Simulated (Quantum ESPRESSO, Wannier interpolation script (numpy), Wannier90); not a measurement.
# Pd: Hall response at cheaper and tighter settings, part 2 of 2

Cheaper and tighter settings are run for Pd. Which results move, and what do they cost?

Quantum ESPRESSO and Wannier90; PBE, plane waves, spinors with spin–orbit coupling; Wannier interpolation.

So far, spin Hall conductivity: step 6 (interpolation on dense meshes) 1231.

In doubt: a PseudoDojo file used here is known to give poor structures and forces, which bears on pressures, cells, forces and phonons.

### 8. Wannier90

Level of this step: PBE plane-wave DFT on spinors with spin-orbit coupling, PseudoDojo norm-conserving fully relativistic potentials; Wannier functions (Wannier90).

Wannier90 is run for this member, with no localisation steps.

Input file w.win:

```
num_wann = 18
num_bands = 38
exclude_bands = 1-8
dis_win_max = 59.94
dis_froz_max = 22.8
dis_num_iter = 100
dis_conv_tol = 1e-7
dis_mix_ratio = 0.8
num_iter = 0
conv_tol = 1e-6
conv_window = 4
num_print_cycles = 50
guiding_centres = true
spinors = true
spn_formatted = true
write_u_matrices = true
begin projections
f=0.000000,0.000000,0.000000:s;p;d
end projections
begin unit_cell_cart
ang
 0.00000000 1.94650000 1.94650000
 1.94650000 0.00000000 1.94650000
 1.94650000 1.94650000 0.00000000
end unit_cell_cart
begin atoms_frac
Pd 0.00000000 0.00000000 0.00000000
end atoms_frac
mp_grid = 6 6 6
begin kpoints
 0.0000000000 0.0000000000 0.0000000000
 0.0000000000 0.0000000000 0.1666666667
 0.0000000000 0.0000000000 0.3333333333
 ... (the rest of the uniform mesh)
end kpoints
```

On the command line:

```
OMP_NUM_THREADS=1 mpirun -n 4 wannier90.x w > wannier90.out
```

What it wrote:

```text
[excerpt: banners, tables of k-points and intermediate centres left out]
                                    SYSTEM
                                    ------
                              Lattice Vectors (Ang)
                    a_1     0.000000   1.946500   1.946500
                    a_2     1.946500   0.000000   1.946500
                    a_3     1.946500   1.946500   0.000000
                   Unit Cell Volume:      14.75004  (Ang^3)
                        Reciprocal-Space Vectors (Ang^-1)
                    b_1    -1.613970   1.613970   1.613970
[...]
 All done: wannier90 exiting
```

Read from the output:

| Property | Result |
| --- | --- |
| gauge-invariant spread | 13.86 Å² |
| diagonal spread | 7.20e-4 Å² |
| off-diagonal spread | 10.66 Å² |
| total spread | 24.52 Å² |

Interpolated by postw90 (geninterp) along a path through the zone, the model misses the run's bands near the Fermi energy by 15 meV r.m.s. (87 meV at most).

### 9. Interpolation on dense meshes

The same sums are made on Wannier90's model.

Input file berry.in:

```
seed = w
model = wannier90
reduce_mesh = true
fermi_energy = 19.79534
temperature = 300
threads = 4
electrons = 10
meshes = 42 42 42  96 96 96  138 138 138
outer_window = 12.47 59.94
frozen_window = 12.47 22.8
l_leaves_out = 2  # p shells of the metals
broadening = 0.1
```

On the command line:

```
python berry.py berry.in
```

What it wrote:

```text
Wannier interpolation of Berry-phase quantities

 bands 38, functions 18, k-points 216 (6 6 6), neighbours 8
 states in the outer window: 30 to 34; frozen: 10 to 12
 subspace: Omega_I = 13.8590 A^2 [...]; least singular value of the projections 1.66e-01; [...]; share on the trial orbitals 0.9923
 total spread 24.5201 A^2
   n      centre (A)                     spread (A^2)
   1    0.0000    0.0000    0.0000     2.0563
   2    0.0000    0.0000    0.0000     2.0563
   3    0.0000    0.0000    0.0000     2.2381
   4    0.0000    0.0000    0.0000     2.2381
   5    0.0000    0.0000    0.0000     2.2381
   6    0.0000    0.0000    0.0000     2.2381
[...]
sums are averaged over 96 operations of the point group (48 with time reversal)
 Fermi level of the model for 10 electrons at 300 K: 19.8120 eV (+17 meV from the typed one)
 model ready after 4 s

 anomalous Hall conductivity at the Fermi level (S/cm)
   mesh            T = 0: yz          zx          xy    |  T: yz          zx          xy       seconds   points summed
   42   42   42          0.0         0.0         0.0  |         0.0         0.0         0.0      10.9     74088
   96   96   96          0.0         0.0         0.0  |         0.0         0.0         0.0       4.8     31320
  138  138  138          0.0         0.0         0.0  |         0.0         0.0         0.0      11.7     78624
 mesh 42 42 42: spin Hall z:xy x:yz y:zx    1149.3    1149.3    1149.3; orbital     305.7     305.7     305.7; Nernst   0.000   0.000   0.000
 mesh 96 96 96: spin Hall z:xy x:yz y:zx    1144.0    1144.0    1144.0; orbital     297.2     297.2     297.2; Nernst   0.000   0.000   0.000
 mesh 138 138 138: spin Hall z:xy x:yz y:zx    1147.0    1147.0    1147.0; orbital     298.1     298.1     298.1; Nernst   0.000   0.000   0.000
 largest part removed by the averaging on the shifted mesh 42 42 42 (noise of model and mesh): ahc 0, shc 7, ohc 19

 at the Fermi level, T = 300 K: states below 10.000, density of states 2.508 /eV a cell
[...]
plasma energies xx yy zz (eV):    7.103    7.103    7.103
[...]
spin Hall conductivity ((hbar/e) S/cm); rows current, columns field
   x         0.0        0.0        0.0
             0.0        0.0     1147.0
             0.0    -1147.0        0.0
   y         0.0        0.0    -1147.0
             0.0        0.0        0.0
          1147.0        0.0        0.0
   z         0.0     1147.0        0.0
         -1147.0        0.0        0.0
             0.0        0.0        0.0
 orbital (atom-centred) Hall conductivity ((hbar/e) S/cm); rows current, columns field
   x         0.0        0.0        0.0
             0.0        0.0      298.1
             0.0     -298.1        0.0
   y         0.0        0.0     -298.1
             0.0        0.0        0.0
           298.1        0.0        0.0
   z         0.0      298.1        0.0
          -298.1        0.0        0.0
             0.0        0.0        0.0
[...]
done after 32 s
```

It took 32 s on 4 threads; peak memory 0.26 GiB; 2 min of CPU time.

The model follows the run's bands within 1.5 eV of the Fermi energy to 15 meV r.m.s. and 87 meV at worst, inside the 50 and 400 meV that were set as limits.

On the meshes from coarse to fine the spin Hall component z:xy at 300 K reads 1149, 1144 and 1147 (hbar/e) S/cm. The last step changes it by under 1 %, so at the Fermi energy the sum has settled for this model.

### 10. The state with spin–orbit coupling, Quantum ESPRESSO

The chain is run anew with the cutoff, the self-consistent mesh, the Wannier mesh and the top of the frozen window raised together, so their effects aren't told apart.

Input file scf.in:

```
&control
  calculation = 'scf', prefix = 'w', outdir = './tmp', pseudo_dir = './pseudo'
/
&system
  ibrav = 0, nat = 1, ntyp = 1
  ecutwfc = 82
  occupations = 'smearing', smearing = 'fd', degauss = 0.003675
  nbnd = 29
  noncolin = .true., lspinorb = .true.
/
&electrons
  conv_thr = 1e-09, mixing_beta = 0.4, mixing_mode = 'plain', electron_maxstep = 100
/
CELL_PARAMETERS angstrom
 0.00000000 1.94650000 1.94650000
 1.94650000 0.00000000 1.94650000
 1.94650000 1.94650000 0.00000000
ATOMIC_SPECIES
 Pd 1.0 Pd.upf
ATOMIC_POSITIONS crystal
 Pd 0.00000000 0.00000000 0.00000000
K_POINTS automatic
 12 12 12 0 0 0
```

On the command line:

```
OMP_NUM_THREADS=1 mpirun -n 4 pw.x -nk 4 -in scf.in > scf.out
```

What it wrote:

```text
[excerpt: banner, timings and solver notes left out]
[banner, memory and clock lines left out]
     bravais-lattice index     =            0
     lattice parameter (alat)  =       5.2020  a.u.
     unit-cell volume          =      99.5382 (a.u.)^3
     number of atoms/cell      =            1
     number of atomic types    =            1
     number of electrons       =        18.00
     number of Kohn-Sham states=           29
[...]
The total energy is F=E-TS. E is the sum of the following terms:
     one-electron contribution =     -78.30997551 Ry
     hartree contribution      =      51.63738149 Ry
     xc contribution           =     -42.36032184 Ry
     ewald contribution        =    -201.92403443 Ry
     convergence has been achieved in  10 iterations
     XML data file, charge density, pseudopotentials, collected wavefunctions
                                        0.00s GPU  (     653 calls)
                                        0.00s GPU  (     653 calls)
[key lines of the parts left out:]
!    total energy              =    -270.95833314 Ry
the Fermi energy is    19.8104 ev
```

The job ended after 20 s (4 MPI ranks; 81 s of CPU time).

Numbers from this step:

- Fermi energy: 19.81 eV

The run, held to time reversal, converged; its Fermi energy lies at 19.81 eV on this program's zero.

Against the run before, the free energy moves by -18 meV an atom.

### 11. Wannier90

Wannier90 is run for this member, with no localisation steps.

w.win: that of step 8 with these lines changed.

```diff
@@ -4,3 +4,3 @@
 dis_win_max = 59.94
-dis_froz_max = 22.8
+dis_froz_max = 23.81
 dis_num_iter = 100
@@ -28,7 +28,7 @@
 end atoms_frac
-mp_grid = 6 6 6
+mp_grid = 7 7 7
 begin kpoints
  0.0000000000 0.0000000000 0.0000000000
- 0.0000000000 0.0000000000 0.1666666667
- 0.0000000000 0.0000000000 0.3333333333
+ 0.0000000000 0.0000000000 0.1428571429
+ 0.0000000000 0.0000000000 0.2857142857
  ... (the rest of the uniform mesh)
```

On the command line:

```
OMP_NUM_THREADS=1 mpirun -n 4 wannier90.x w > wannier90.out
```

What it wrote:

```text
[excerpt: banners, tables of k-points and intermediate centres left out]
                                    SYSTEM
                                    ------
                              Lattice Vectors (Ang)
                    a_1     0.000000   1.946500   1.946500
                    a_2     1.946500   0.000000   1.946500
                    a_3     1.946500   1.946500   0.000000
                   Unit Cell Volume:      14.75004  (Ang^3)
                        Reciprocal-Space Vectors (Ang^-1)
                    b_1    -1.613970   1.613970   1.613970
[...]
 All done: wannier90 exiting
```

This step gave:

* gauge-invariant spread: 14.03 Å²
* diagonal spread: 5.29e-4 Å²
* off-diagonal spread: 10.74 Å²
* total spread: 24.77 Å²

Interpolated by postw90 (geninterp) along a path through the zone, the model misses the run's bands near the Fermi energy by 11 meV r.m.s. (109 meV at most).

### 12. Interpolation on dense meshes

The same sums are made on Wannier90's model.

Input file berry.in:

```
seed = w
model = wannier90
reduce_mesh = true
fermi_energy = 19.81040
temperature = 300
threads = 4
electrons = 10
meshes = 42 42 42  91 91 91  140 140 140
outer_window = 12.47 59.94
frozen_window = 12.47 23.81
l_leaves_out = 2  # p shells of the metals
broadening = 0.1
```

On the command line:

```
python berry.py berry.in
```

What it wrote:

```text
Wannier interpolation of Berry-phase quantities

 bands 38, functions 18, k-points 343 (7 7 7), neighbours 8
 states in the outer window: 30 to 36; frozen: 10 to 12
 subspace: Omega_I = 14.0336 A^2 [...]; least singular value of the projections 1.66e-01; [...]; share on the trial orbitals 0.9933
 total spread 24.7694 A^2
   n      centre (A)                     spread (A^2)
   1    0.0000    0.0000    0.0000     2.0808
   2    0.0000    0.0000    0.0000     2.0808
   3    0.0000    0.0000    0.0000     2.2618
   4    0.0000    0.0000    0.0000     2.2618
   5    0.0000    0.0000    0.0000     2.2618
   6    0.0000    0.0000    0.0000     2.2618
[...]
sums are averaged over 96 operations of the point group (48 with time reversal)
 Fermi level of the model for 10 electrons at 300 K: 19.8256 eV (+15 meV from the typed one)
 model ready after 5 s

 anomalous Hall conductivity at the Fermi level (S/cm)
   mesh            T = 0: yz          zx          xy    |  T: yz          zx          xy       seconds   points summed
   42   42   42          0.0         0.0         0.0  |         0.0         0.0         0.0      10.7     74088
   91   91   91          0.0         0.0         0.0  |         0.0         0.0         0.0       4.3     28812
  140  140  140          0.0         0.0         0.0  |         0.0         0.0         0.0      12.4     87808
 mesh 42 42 42: spin Hall z:xy x:yz y:zx    1104.7    1104.7    1104.7; orbital     251.1     251.1     251.1; Nernst   0.000   0.000   0.000
 mesh 91 91 91: spin Hall z:xy x:yz y:zx    1106.4    1106.4    1106.4; orbital     251.7     251.7     251.7; Nernst   0.000   0.000   0.000
 mesh 140 140 140: spin Hall z:xy x:yz y:zx    1110.5    1110.5    1110.5; orbital     256.5     256.5     256.5; Nernst   0.000   0.000   0.000
 largest part removed by the averaging on the shifted mesh 42 42 42 (noise of model and mesh): ahc 0, shc 7, ohc 26

 at the Fermi level, T = 300 K: states below 10.000, density of states 2.485 /eV a cell
[...]
plasma energies xx yy zz (eV):    7.150    7.150    7.150
[...]
spin Hall conductivity ((hbar/e) S/cm); rows current, columns field
   x         0.0        0.0        0.0
             0.0        0.0     1110.5
             0.0    -1110.5        0.0
   y         0.0        0.0    -1110.5
             0.0        0.0        0.0
          1110.5        0.0        0.0
   z         0.0     1110.5        0.0
         -1110.5        0.0        0.0
             0.0        0.0        0.0
 orbital (atom-centred) Hall conductivity ((hbar/e) S/cm); rows current, columns field
   x         0.0        0.0        0.0
             0.0        0.0      256.5
             0.0     -256.5        0.0
   y         0.0        0.0     -256.5
             0.0        0.0        0.0
           256.5        0.0        0.0
   z         0.0      256.5        0.0
          -256.5        0.0        0.0
             0.0        0.0        0.0
[...]
done after 32 s
```

It took 33 s on 4 threads; peak memory 0.39 GiB.

The model follows the run's bands within 1.5 eV of the Fermi energy to 11 meV r.m.s. and 109 meV at worst, inside the 50 and 400 meV that were set as limits.

On the meshes from coarse to fine the spin Hall component z:xy at 300 K reads 1105, 1106 and 1110 (hbar/e) S/cm. The last step changes it by under 1 %, so at the Fermi energy the sum has settled for this model.

### 13. Trends

```
                                   run  spin Hall conductivity ((hbar/e) S/cm)  miss along the path near the Fermi energy, r.m.s. (eV)
    843.6 eV, SCF 7×7×7, Wannier 5×5×5                                    1231                                                  0.0306
    952.4 eV, SCF 9×9×9, Wannier 6×6×6                                    1147                                                  0.0148
1115.7 eV, SCF 12×12×12, Wannier 7×7×7                                    1110                                                  0.0114
```

The runs together, line z:xy. The spin Hall conductivity, z:xy by shift of the Fermi energy, zero at the neutral filling; values in (hbar/e) S/cm:

```
shift of the Fermi energy (eV)  843.6 eV, SCF 7×7×7, Wannier 5×5×5  952.4 eV, SCF 9×9×9, Wannier 6×6×6  1115.7 eV, SCF 12×12×12, Wannier 7×7×7
                         -1.50                                -137                                -106                                    -104
                         -1.40                                -131                               -90.5                                   -95.9
                         -1.35                                -172                                -126                                    -137
                         -1.25                                -230                                -185                                    -202
                         -1.20                                -138                                -103                                    -124
                         -1.10                                71.3                                95.4                                    51.8
                         -1.00                                 227                                 214                                     178
                         -0.95                                 304                                 269                                     247
                         -0.85                                 461                                 411                                     406
                         -0.75                                 622                                 596                                     601
                         -0.70                                 708                                 708                                     717
                         -0.60                                 942                                 980                                     995
                         -0.55                                1088                                1138                                    1156
                         -0.45                                1422                                1468                                    1484
                         -0.35                                1710                                1699                                    1693
                         -0.30                                1794                                1734                                    1711
                         -0.20                                1779                                1662                                    1620
                         -0.10                                1555                                1470                                    1412
                         -0.05                                1400                                1314                                    1266
                          0.00                                1231                                1147                                    1110
                          0.05                                1069                                1002                                     975
                          0.10                                 941                                 886                                     867
                          0.20                                 724                                 678                                     667
                          0.30                                 529                                 489                                     484
                          0.35                                 447                                 413                                     410
                          0.45                                 348                                 327                                     325
                          0.55                                 306                                 290                                     288
                          0.60                                 289                                 275                                     274
                          0.70                                 262                                 249                                     249
                          0.75                                 250                                 238                                     238
                          0.85                                 229                                 218                                     218
                          0.95                                 212                                 202                                     202
                          1.00                                 204                                 194                                     194
                          1.10                                 189                                 180                                     181
                          1.20                                 176                                 168                                     169
                          1.25                                 170                                 162                                     163
                          1.35                                 159                                 152                                     152
                          1.40                                 153                                 147                                     147
                          1.50                                 144                                 138                                     138
```

### 14. What came out

```json
{"spin Hall conductivity z:xy, 843.6 eV, SCF 7×7×7, Wannier 5×5×5": "1231 (hbar/e) S/cm", "spin Hall conductivity z:xy, 952.4 eV, SCF 9×9×9, Wannier 6×6×6": "1147 (hbar/e) S/cm", "spin Hall conductivity z:xy, 1115.7 eV, SCF 12×12×12, Wannier 7×7×7": "1110 (hbar/e) S/cm"}
```

From the first to the last of the runs compared the spin Hall conductivity goes from 1231 to 1110 (hbar/e) S/cm; the last two runs agree within 4 %. Only the intrinsic part is computed; wherever there are carriers, scattering adds side-jump and skew parts of either sign.

[Logs and program files are shortened in this print: banners, set-up blocks, solver, clock and traceback lines can be left out without a mark of their own.]

[Logs are printed without paths, hosts, clocks, repeated set-up lines and the standing remarks that a program may print on its own settings, such as how far it seeks lower states.]

[Hosts, paths, dates, database ids (printed as entryN), source tags and the programs' standing remarks are cut or masked in the printed files.]

[Where a cell is said to come from a database of computed structures, the database is the Materials Project.]

[Lattice constants of own cells that a recipe calls measured were typed without a cited source.]

[This study's Quantum ESPRESSO runs used version 7.5.]
